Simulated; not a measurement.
# Tc of BaSi2 (P-3m1) from its phonons, part 3 of 3

Each step names its level of theory.

So far, coupling constant λ: step 2 (resistivity: the database cell, unrelaxed, PBEsol) 0.322; step 3 (resistivity: PseudoDojo files, PBEsol PseudoDojo norm-conserving) 0.636. Also log mean phonon energy ħω_log (meV): step 2 20.2; step 3 21.3.

### Step 4. Resistivity: finite displacements

Finite displacements in a supercell are the other road to force constants and couplings; here with the base functional.

This step: DFT PBEsol, scalar-relativistic, plane waves, PAW.

Contents of input.yaml:

```yaml
crystal:
  lattice:
    - [4.0321039514, 0.0, 0.0]
    - [-2.0160519757, 3.4919044526, 0.0]
    - [0.0, 0.0, 5.21432845]
  atoms:
    - { symbol: Ba, position: [0.0, 0.0, 0.0] }
    - { symbol: Si, position: [0.3333333333, 0.6666666667, 0.4390307994] }
    - { symbol: Si, position: [0.6666666667, 0.3333333333, 0.5609692006] }
kpoints:
  mp_grid: { grid: [6, 6, 4] }
hamiltonian:
  xc: pbesol
scf:
  occupations: { method: methfessel_paxton, width: 0.2 }
output:
  eigenvalues: true
phonons:
  method: fd
  supercell: [3, 3, 2]
  temperatures: { t_max: 1000, t_step: 50 }
  qpath:
    path:
      - [[0.0, 0.0, 0.0], [0.5, 0.0, 0.0], [0.33333333, 0.33333333, 0.0], [0.0, 0.0, 0.0], [0.0, 0.0, 0.5], [0.5, 0.0, 0.5], [0.33333333, 0.33333333, 0.5], [0.0, 0.0, 0.5]]
      - [[0.5, 0.0, 0.5], [0.5, 0.0, 0.0]]
      - [[0.33333333, 0.33333333, 0.5], [0.33333333, 0.33333333, 0.0]]
    npoints: 10
  electrical_resistivity:
    mesh: [12, 12, 8]
    temperatures: [20.0, 50.0, 80.0, 100.0, 150.0, 200.0, 273.0, 300.0, 400.0, 500.0, 600.0, 800.0]
  superconductivity: { mesh: [12, 12, 8], eliashberg_equations: false }
```

Command:

```bash
dft run input.yaml --threads 8 --pin off --max-ram 16384MiB --backend cpu --events-out ev --progress --plain --runs-dir out
```

Numbers of over 12 decimals in the logs are rounded to 6 here.

Output:

```text
[...]
Crystal: 54 atoms, lattice volume = 1321.493 Å³
Basis set: ecut = 420 eV, 25793 PW (Γ), exchange–correlation on 162×162×144 points (8 copies of the dense FFT grid, shifted against one another)
Bands: 234, of which v1, the nominal top of the filled ones, is band 162 counted from 1 (161 counted from 0)
Symmetry: 216 space group operations
k-points: 4 of 8
[...]
SCF iter   1: F=—  HF=-127924.588532 eV  |F-HF|=—  |Δ(HF+E_count)|=         —  Δρ=1.51e-8  dr2=3.25e-12  ethr=1.00e-12  ⟨swp⟩=3.0  Hψ=2302  notcnv=0
[...]
SCF iter   2: F=-127924.588532 eV  HF=-127924.588532 eV  |F-HF|=2.91e-11  |Δ(HF+E_count)|=  4.37e-11  S|Δr|=    0.00e0  Δρ=8.78e-9  dr2=1.21e-12  ethr=1.00e-12  ⟨swp⟩=7.0  Hψ=2619  notcnv=0
SCF 1 converged in 2 iterations: F = -127924.588532 eV  dr2 = 1.21e-12
[...]
Crystal: 3 atoms, lattice volume = 73.416 Å³
Basis set: ecut = 420 eV, 1421 PW (Γ), exchange–correlation on 54×54×72 points (8 copies of the dense FFT grid, shifted against one another)
Bands: 13, of which v1, the nominal top of the filled ones, is band 9 counted from 1 (8 counted from 0)
Symmetry: 12 space group operations
k-points: 24 of 144
[...]
SCF iter   2: F=-7106.921585 eV  HF=-7106.921585 eV  |F-HF|=1.82e-12  |Δ(HF+E_count)|=   4.73e-6  S|Δr|=    0.00e0  Δρ=3.90e-7  dr2=5.67e-11  ethr=1.00e-12  ⟨swp⟩=5.7  Hψ=1593  notcnv=0
SCF 2 converged in 2 iterations: F = -7106.921585 eV  dr2 = 5.67e-11
[...]
Symmetry: 2 space group operations
k-points: 6 of 8
[...]
SCF iter   7: F=-127924.588517 eV  HF=-127924.588517 eV  |F-HF|=1.46e-11  |Δ(HF+E_count)|=  1.46e-11  S|Δr|=    0.00e0  Δρ=1.05e-8  dr2=3.73e-12  ethr=1.00e-12  ⟨swp⟩=4.8  Hψ=5549  notcnv=0
SCF 3 converged in 7 iterations: F = -127924.588517 eV  dr2 = 3.73e-12
[...]
SCF iter   7: F=-127924.588650 eV  HF=-127924.588650 eV  |F-HF|=0.00e0  |Δ(HF+E_count)|=    0.00e0  S|Δr|=    0.00e0  Δρ=4.70e-9  dr2=6.10e-13  ethr=1.00e-12  ⟨swp⟩=5.2  Hψ=4626  notcnv=0
SCF 4 converged in 7 iterations: F = -127924.588650 eV  dr2 = 6.10e-13
[...]
SCF iter   4: F=-127924.588367 eV  HF=-127924.588367 eV  |F-HF|=1.46e-11  |Δ(HF+E_count)|=  8.73e-11  S|Δr|=    0.00e0  Δρ=2.62e-8  dr2=3.69e-12  ethr=1.00e-12  ⟨swp⟩=5.0  Hψ=5501  notcnv=0
SCF 5 converged in 4 iterations: F = -127924.588367 eV  dr2 = 3.69e-12
[...]
SCF iter   1: F=—  HF=-7106.927342 eV  |F-HF|=—  |Δ(HF+E_count)|=         —  Δρ=3.46e-3  dr2=2.02e-2  ethr=1.77e-3  ⟨swp⟩=6.0  Hψ=2043  notcnv=0
[...]
SCF iter   8: F=-7106.921585 eV  HF=-7106.921585 eV  |F-HF|=2.73e-12  |Δ(HF+E_count)|=  4.52e-10  S|Δr|=    0.00e0  Δρ=1.14e-7  dr2=7.46e-12  ethr=1.00e-12  ⟨swp⟩=1.2  Hψ=941  notcnv=0
SCF 6 converged in 8 iterations: F = -7106.921585 eV  dr2 = 7.46e-12
[...]
SCF converged after 2 iterations
[...]
Free energy (F): -127924.588532 eV
[...]
Internal energy: -127924.591363 eV  (E = F + TS)
E sigma→0 (E₀):  -127924.589240 eV
Entropy (-TS):   0.002831 eV (0.052 meV/atom)
Fermi energy:    8.961913 eV
[...]
--- Forces (eV/Å), atoms counted from 1 ---
  atom   1  Ba    -0.00000000     0.00000000    -0.00000000
  atom   2  Si     0.00000000     0.00000000     0.09804282
  atom   3  Si     0.00000000    -0.00000000    -0.09804282
  atom   4  Ba     0.00000000    -0.00000000     0.00000000
  atom   5  Si     0.00000000     0.00000000     0.09804282
  atom   6  Si     0.00000000    -0.00000000    -0.09804282
  atom   7  Ba    -0.00000000    -0.00000000    -0.00000000
  atom   8  Si     0.00000000     0.00000000     0.09804282
  atom   9  Si     0.00000000    -0.00000000    -0.09804282
  atom  10  Ba     0.00000000     0.00000000     0.00000000
  atom  11  Si    -0.00000000     0.00000000     0.09804282
  atom  12  Si    -0.00000000    -0.00000000    -0.09804282
  atom  13  Ba    -0.00000000    -0.00000000     0.00000000
  atom  14  Si    -0.00000000     0.00000000     0.09804282
  atom  15  Si     0.00000000    -0.00000000    -0.09804282
  atom  16  Ba     0.00000000    -0.00000000     0.00000000
  atom  17  Si    -0.00000000     0.00000000     0.09804282
  atom  18  Si     0.00000000    -0.00000000    -0.09804282
  atom  19  Ba    -0.00000000     0.00000000    -0.00000000
  atom  20  Si    -0.00000000     0.00000000     0.09804282
  atom  21  Si     0.00000000    -0.00000000    -0.09804282
  atom  22  Ba    -0.00000000     0.00000000     0.00000000
  atom  23  Si     0.00000000     0.00000000     0.09804282
  atom  24  Si    -0.00000000    -0.00000000    -0.09804282
  atom  25  Ba     0.00000000    -0.00000000    -0.00000000
  atom  26  Si    -0.00000000     0.00000000     0.09804282
  atom  27  Si     0.00000000    -0.00000000    -0.09804282
  atom  28  Ba     0.00000000     0.00000000     0.00000000
  atom  29  Si    -0.00000000     0.00000000     0.09804282
  atom  30  Si    -0.00000000    -0.00000000    -0.09804282
  atom  31  Ba    -0.00000000    -0.00000000    -0.00000000
  atom  32  Si    -0.00000000     0.00000000     0.09804282
  atom  33  Si    -0.00000000    -0.00000000    -0.09804282
  atom  34  Ba    -0.00000000    -0.00000000    -0.00000000
  atom  35  Si    -0.00000000     0.00000000     0.09804282
  atom  36  Si     0.00000000    -0.00000000    -0.09804282
  atom  37  Ba    -0.00000000    -0.00000000    -0.00000000
  atom  38  Si     0.00000000     0.00000000     0.09804282
  atom  39  Si    -0.00000000    -0.00000000    -0.09804282
  atom  40  Ba     0.00000000     0.00000000    -0.00000000
  atom  41  Si    -0.00000000     0.00000000     0.09804282
  atom  42  Si     0.00000000    -0.00000000    -0.09804282
  atom  43  Ba    -0.00000000     0.00000000    -0.00000000
  atom  44  Si     0.00000000     0.00000000     0.09804282
  atom  45  Si    -0.00000000    -0.00000000    -0.09804282
  atom  46  Ba    -0.00000000     0.00000000    -0.00000000
  atom  47  Si    -0.00000000     0.00000000     0.09804282
  atom  48  Si    -0.00000000    -0.00000000    -0.09804282
  atom  49  Ba    -0.00000000    -0.00000000    -0.00000000
  atom  50  Si    -0.00000000     0.00000000     0.09804282
  atom  51  Si     0.00000000    -0.00000000    -0.09804282
  atom  52  Ba     0.00000000    -0.00000000     0.00000000
  atom  53  Si     0.00000000     0.00000000     0.09804282
  atom  54  Si    -0.00000000    -0.00000000    -0.09804282
  max |Σ_I F_I| component: 6.80e-16 eV/Å
--- Band table (eV) ---
  k-point 0: bands = [... 158 lower, 8.3710, 8.3710, 8.3710, 9.3292, 9.4669, 9.5265, 9.5265, 9.5265, ... 68 higher]
  k-point 1: bands = [... 158 lower, 8.7468, 8.7468, 8.8568, 8.8568, 8.8568, 8.8568, 8.8568, 8.8568, ... 68 higher]
  k-point 2: bands = [... 158 lower, 8.8222, 8.8222, 9.0058, 9.0058, 9.0436, 9.5461, 9.5524, 9.5524, ... 68 higher]
  k-point 3: bands = [... 158 lower, 8.6109, 8.6109, 8.7461, 8.7461, 9.1661, 9.1661, 9.9144, 9.9144, ... 68 higher]
--- Phonons: 3 displaced members + reference (amplitude 0.0025 Å, Σ member SCF iterations 18) ---
  symmetry images taken by strict's conditions (phonons.symmetry_images: auto; settled by the scattering of the electrons by the phonons, which is asked for)
  ASR residual: 6.043e-4 → 0.000e0 eV/Å²; symmetrization residual: 4.988e-5 eV/Å²
  largest component of a force at the reference: 9.8e-2 eV/Å
  ASR residual per site (eV/Å²): 6.04e-4 8.37e-5 8.37e-5
  Γ frequencies (cm⁻¹): 0.00 0.00 0.00 145.86 145.86 174.78 242.35 414.65 414.65
[...]
--- Electrical resistivity: potentials and phonons of a 3×3×2 supercell ---
[...]
at the Fermi level of each mesh (of a tensor a third of its trace):
[...]
12×12×8                     1.0200              3.8226    0.6376    0.8054          21.355
          6×6×4                     0.3967              3.4336    0.2804    0.2802          20.330
  resistivity on the deck's mesh, µΩ·cm:
[...]
20.00     4.1016e-2              no     3.6029e-2     3.6029e-2     5.0991e-2       1.0572e-1         4.4730e-2
     50.00      1.2140e0              no      1.0156e0      1.0156e0      1.6108e0        1.7161e0          1.1763e0
     80.00      3.9335e0              no      3.2463e0      3.2463e0      5.3078e0        4.6694e0          3.8057e0
    100.00      6.1987e0              no      5.0954e0      5.0954e0      8.4054e0        6.9536e0          6.0236e0
    150.00      1.2290e1              no      1.0084e1      1.0084e1      1.6701e1        1.2948e1          1.2032e1
    200.00      1.8338e1              no      1.5058e1      1.5058e1      2.4899e1        1.8920e1          1.8012e1
    273.00      2.6822e1              no      2.2028e1      2.2028e1      3.6411e1        2.7400e1          2.6401e1
    300.00      2.9924e1              no      2.4565e1      2.4565e1      4.0641e1        3.0474e1          2.9468e1
    400.00      4.0984e1              no      3.3582e1      3.3582e1      5.5787e1        4.1669e1          4.0401e1
    500.00      5.1837e1              no      4.2353e1      4.2353e1      7.0804e1        5.2693e1          5.1137e1
    600.00      6.2592e1              no      5.0976e1      5.0976e1      8.5825e1        6.3650e1          6.1783e1
    800.00      8.4014e1              no      6.7923e1      6.7923e1      1.1620e2        8.5555e1          8.3016e1
[...]
vibrations of 18 cells: unjudged by the run; compare a larger repeat
[...]
--- Superconductivity: potentials and phonons of a 3×3×2 supercell ---
[...]
mesh         λ    ħω_log (meV)  μ* declared at (meV)
        12×12×8    0.6376          21.355               28.130
          6×6×4    0.2804          20.330               26.200
  λ by the species' shares of the modes' patterns: Ba 0.1794, Si 0.4583
[...]
0.08      8.106         8.419             -             -             -             -              -
      0.10      6.761         6.997             -             -             -             -              -
      0.12      5.519         5.694             -             -             -             -              -
      0.13      4.940         5.090             -             -             -             -              -
      0.14      4.392         4.519             -             -             -             -              -
      0.16      3.388         3.479             -             -             -             -              -
      0.20      1.787         1.828             -             -             -             -              -
[...]
vibrations of 18 cells: unjudged by the run; compare a larger repeat
[...]
```

It took 7.3 min on 8 threads of Arm Neoverse V1, shared host; peak memory 9.4 GiB.

Numbers from this step:

- volume per atom: 24.47 Å³
- zero point energy: 0.1107 eV/cell
- highest frequency, solved or plainly interpolated: 417.8 cm⁻¹
- Debye temperature (second moment): 425 K
- resistivity at 300 K: 29.92 μΩ cm, mean of the axes
- coupling constant λ: 0.6376
- density of states at the Fermi level: 1.02 states/eV a spin and cell
- log mean phonon energy ħω_log: 21.35 meV
- transport coupling constant λ_tr: 0.7883, 0.7883, 0.8396 (xx, yy, zz)
- Drude plasma energy: 4.053, 4.053, 3.315 eV (xx, yy, zz)
- resistivity times mean free path: 21.48, 21.48, 26.84 × 10⁻¹⁶ Ω m² (xx, yy, zz)
- second-moment phonon energy ħω₂: 28.13 meV

Transition temperatures:

```
  μ*  McMillan Tc (K)  Allen–Dynes Tc (K)
0.08             8.11                8.42
 0.1             6.76                   7
0.12             5.52                5.69
0.13             4.94                5.09
0.14             4.39                4.52
0.16             3.39                3.48
 0.2             1.79                1.83
```

The Eliashberg function α²F has structure finer than the step of the table below, so its rows give means over 1 meV, whole bins alone (the curve runs from 0.202 to 51.4 meV). Peaks (meV: height): α²F 21.6: 2.19; α²F tr 11.1: 0.457, 21.6: 2.57, 47.0: 0.750.

The Eliashberg function α²F by phonon energy; means over each step:

```
phonon energy (meV)      α²F   α²F tr
                  2   1.1e-4   1.5e-4
                  3   9.2e-4  0.00112
                  4  0.00353  0.00483
                  5  0.00659   0.0103
                  6   0.0116   0.0207
                  7   0.0181   0.0309
                  8   0.0318   0.0532
                  9   0.0793    0.154
                 10    0.187    0.305
                 11    0.274    0.391
                 12    0.216    0.258
                 13   0.0196   0.0253
                 14        0        0
                 15        0        0
                 16  0.00381  0.00774
                 17   0.0217   0.0449
                 18   0.0581    0.102
                 19   0.0551    0.111
                 20   0.0710    0.131
                 21    0.759    0.973
                 22     1.72     2.04
                 23    0.507    0.650
                 24   0.0320   0.0385
                 25   0.0101   0.0185
                 26   0.0274   0.0558
                 27   0.0682    0.100
                 28   0.0922    0.134
                 29   0.0381   0.0585
                 30   0.0305   0.0477
                 31   0.0314   0.0476
                 32   0.0366   0.0544
                 33   0.0449   0.0658
                 34   0.0568   0.0794
                 35   0.0687   0.0892
                 36   0.0826   0.0999
                 37   0.0936    0.116
                 38    0.116    0.155
                 39   0.0976    0.137
                 40   0.0294   0.0421
                 41   0.0591   0.0701
                 42    0.135    0.128
                 43   0.0901    0.111
                 44   0.0789    0.117
                 45   0.0803    0.123
                 46    0.116    0.181
                 47    0.345    0.579
                 48    0.195    0.322
                 49   0.0895    0.153
                 50   0.0945    0.137
```

The Eliashberg function α²F has structure finer than the step of the table below, so its rows give means over 1 meV, whole bins alone (the curve runs from 0.202 to 51.4 meV). Peaks (meV: height): α²F 21.6: 2.19; Ba 11.1: 0.296, 21.6: 0.192; Si 21.6: 2.00.

The Eliashberg function α²F by phonon energy; means over each step:

```
phonon energy (meV)      α²F       Ba       Si
                  1   4.4e-6        0        0
                  2   1.1e-4   6.2e-5   1.4e-5
                  3   9.2e-4   6.8e-4   2.4e-4
                  4  0.00353  0.00263   9.0e-4
                  5  0.00659  0.00493  0.00159
                  6   0.0116  0.00899  0.00258
                  7   0.0181   0.0146  0.00358
                  8   0.0318   0.0266  0.00519
                  9   0.0793   0.0693   0.0100
                 10    0.187    0.167   0.0206
                 11    0.274    0.251   0.0232
                 12    0.216    0.200   0.0156
                 13   0.0196   0.0184  0.00129
                 14        0        0        0
                 15        0        0        0
                 16  0.00381   3.1e-4  0.00350
                 17   0.0217  0.00265   0.0191
                 18   0.0581   0.0105   0.0476
                 19   0.0551  0.00731   0.0478
                 20   0.0710  0.00501   0.0660
                 21    0.759   0.0810    0.679
                 22     1.72    0.164     1.55
                 23    0.507   0.0611    0.446
                 24   0.0320  0.00251   0.0295
                 25   0.0101   4.2e-4  0.00967
                 26   0.0274   7.0e-4   0.0267
                 27   0.0682   9.9e-4   0.0672
                 28   0.0922  0.00116   0.0911
                 29   0.0381   4.2e-4   0.0377
                 30   0.0305   3.1e-4   0.0302
                 31   0.0314   3.0e-4   0.0311
                 32   0.0366   3.0e-4   0.0363
                 33   0.0449   3.0e-4   0.0446
                 34   0.0568   3.2e-4   0.0565
                 35   0.0687   4.0e-4   0.0683
                 36   0.0826   4.2e-4   0.0822
                 37   0.0936   4.7e-4   0.0932
                 38    0.116   5.5e-4    0.116
                 39   0.0976   4.5e-4   0.0972
                 40   0.0294   1.1e-4   0.0292
                 41   0.0591   1.4e-4   0.0589
                 42    0.135   3.2e-4    0.135
                 43   0.0901   3.0e-4   0.0898
                 44   0.0789   2.8e-4   0.0786
                 45   0.0803   2.0e-4   0.0800
                 46    0.116   2.3e-4    0.115
                 47    0.345   4.5e-4    0.345
                 48    0.195   2.8e-4    0.195
                 49   0.0895   1.3e-4   0.0893
                 50   0.0945   1.5e-4   0.0943
```

### Step 5. Results

```
meshes                        : supercell 3×3×2, k 6×6×4, scattering 12×12×8
coupling constant λ           : 0.638
log mean phonon energy ħω_log : 21.4 meV
Allen–Dynes Tc at μ* = 0.1    : 7 K
Allen–Dynes Tc at μ* = 0.13   : 5.09 K
```

In words: In the last run (PBEsol, finite displacements, supercell 3×3×2, k 6×6×4, scattering 12×12×8), with λ = 0.64 and ħω_log = 21.4 meV, Tc at μ* = 0.13 is 4.9 K by McMillan's formula and 5.1 K by Allen and Dynes's. Allen and Dynes's formula meets the measured 6.8 K at μ* near 0.10. Raising μ* from 0.10 to 0.16 lowers the Allen–Dynes value from 7 to 3.5 K. By the run's own test λ is not converged in the fine mesh: it moves by 56 % between the two finest. The run's transport test calls it not converged in the mesh; ρ(300 K) moves by 25 % in the component that moves most. λ of these runs moves by 25 to 56 % between their two finest meshes, and Tc by more, so small gaps between the runs or to the measured value rank nothing. These meshes are coarse. Over the runs, λ takes the values 0.322, 0.636 and 0.638, in the order shown. μ* is a typed number, phonons are harmonic, and spin fluctuations are left out; at μ* = 0.13 McMillan's formula turns 1 % in λ into about 3.3 % in Tc.

Calculation against experiment:

```
                                                   quantity  measured  Allen–Dynes, PBEsol, q 3×3×2, fine 12×12×8, database cell  Allen–Dynes, PBEsol, q 3×3×2, fine 12×12×8, PseudoDojo files  Allen–Dynes, PBEsol, q 3×3×2, fine 12×12×8, displacements
superconducting transition temperature (μ* = 0.13) (kelvin)       6.8                                             0.05 (-99.3 %)                                                5.05 (-25.7 %)                                             5.09 (-25.1 %)
```

Measured values from arxiv:1011.1351 (2010).

Verdict: For the superconducting transition temperature, of the levels listed nearest comes Allen–Dynes, PBEsol, q 3×3×2, fine 12×12×8, displacements (-25.1 %, a clear miss) and farthest Allen–Dynes, PBEsol, q 3×3×2, fine 12×12×8, database cell (-99.3 %, a clear miss). Limits of convergence are named above.

[Logs are printed without paths, hosts, clocks, repeated set-up lines and the standing remarks that a program may print on its own settings, such as how far it seeks lower states.]

[Hosts, paths, dates, database ids (printed as entryN), source tags and the programs' standing remarks are cut or masked in the printed files.]
